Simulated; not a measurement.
# Direct or indirect: BeSe (F-43m)

```
Se Be
1.0
     0.00000    2.53500    2.53500
     2.53500    0.00000    2.53500
     2.53500    2.53500    0.00000
Se Be
1 1
Direct
  0.75000 0.75000 0.75000
  0.00000 0.00000 0.00000
```

Method: PBE, independent particles, without spin-orbit coupling, line width 0.15 eV (Gaussian). The band structure gives a fundamental gap of 2.54 eV. The spectrum of vertical transitions near the edge:

| E (eV) | Im ε, E ∥ xyz |
| --- | --- |
| 2.04 | 0.00 |
| 2.22 | 0.00 |
| 2.40 | 0.00 |
| 2.58 | 0.00 |
| 2.76 | 0.00 |
| 2.94 | 0.00 |
| 3.12 | 0.00 |
| 3.30 | 0.00 |
| 3.48 | 0.00 |
| 3.66 | 0.00 |
| 3.84 | 0.00 |
| 4.02 | 0.00 |
| 4.20 | 0.00 |
| 4.38 | 0.00 |
| 4.56 | 0.07 |
| 4.74 | 0.90 |
| 4.92 | 2.74 |
| 5.10 | 4.85 |
| 5.28 | 7.31 |
| 5.46 | 11.41 |
| 5.64 | 15.18 |
| 5.82 | 16.85 |

Question: Is the gap direct or indirect, and about where do vertical transitions set in?

Answer: Indirect, by the band path, whose least direct gap is 4.69 eV. The curves fit this: they stay near zero above 2.54 eV and rise only from about 4.7 eV, though a forbidden direct transition would look alike. Lines are broadened by 0.15 eV, which spreads the edge, and phonons, which would give weak absorption from the fundamental gap up, are left out.

Wall times of the underlying runs (PBE, BeSe, 2 atoms, k-mesh 8×8×8, cutoff 420 eV), all on 4 threads of AMD EPYC 9R45 (Zen 5), shared host:

| run | dense mesh | wall time |
| --- | --- | --- |
| SCF and bands | – | 0.35 s |
| SCF and optical response | 12×12×12 | 2.6 s |

[Logs are printed without paths, hosts, clocks, repeated set-up lines and the standing remarks that a program may print on its own settings, such as how far it seeks lower states.]
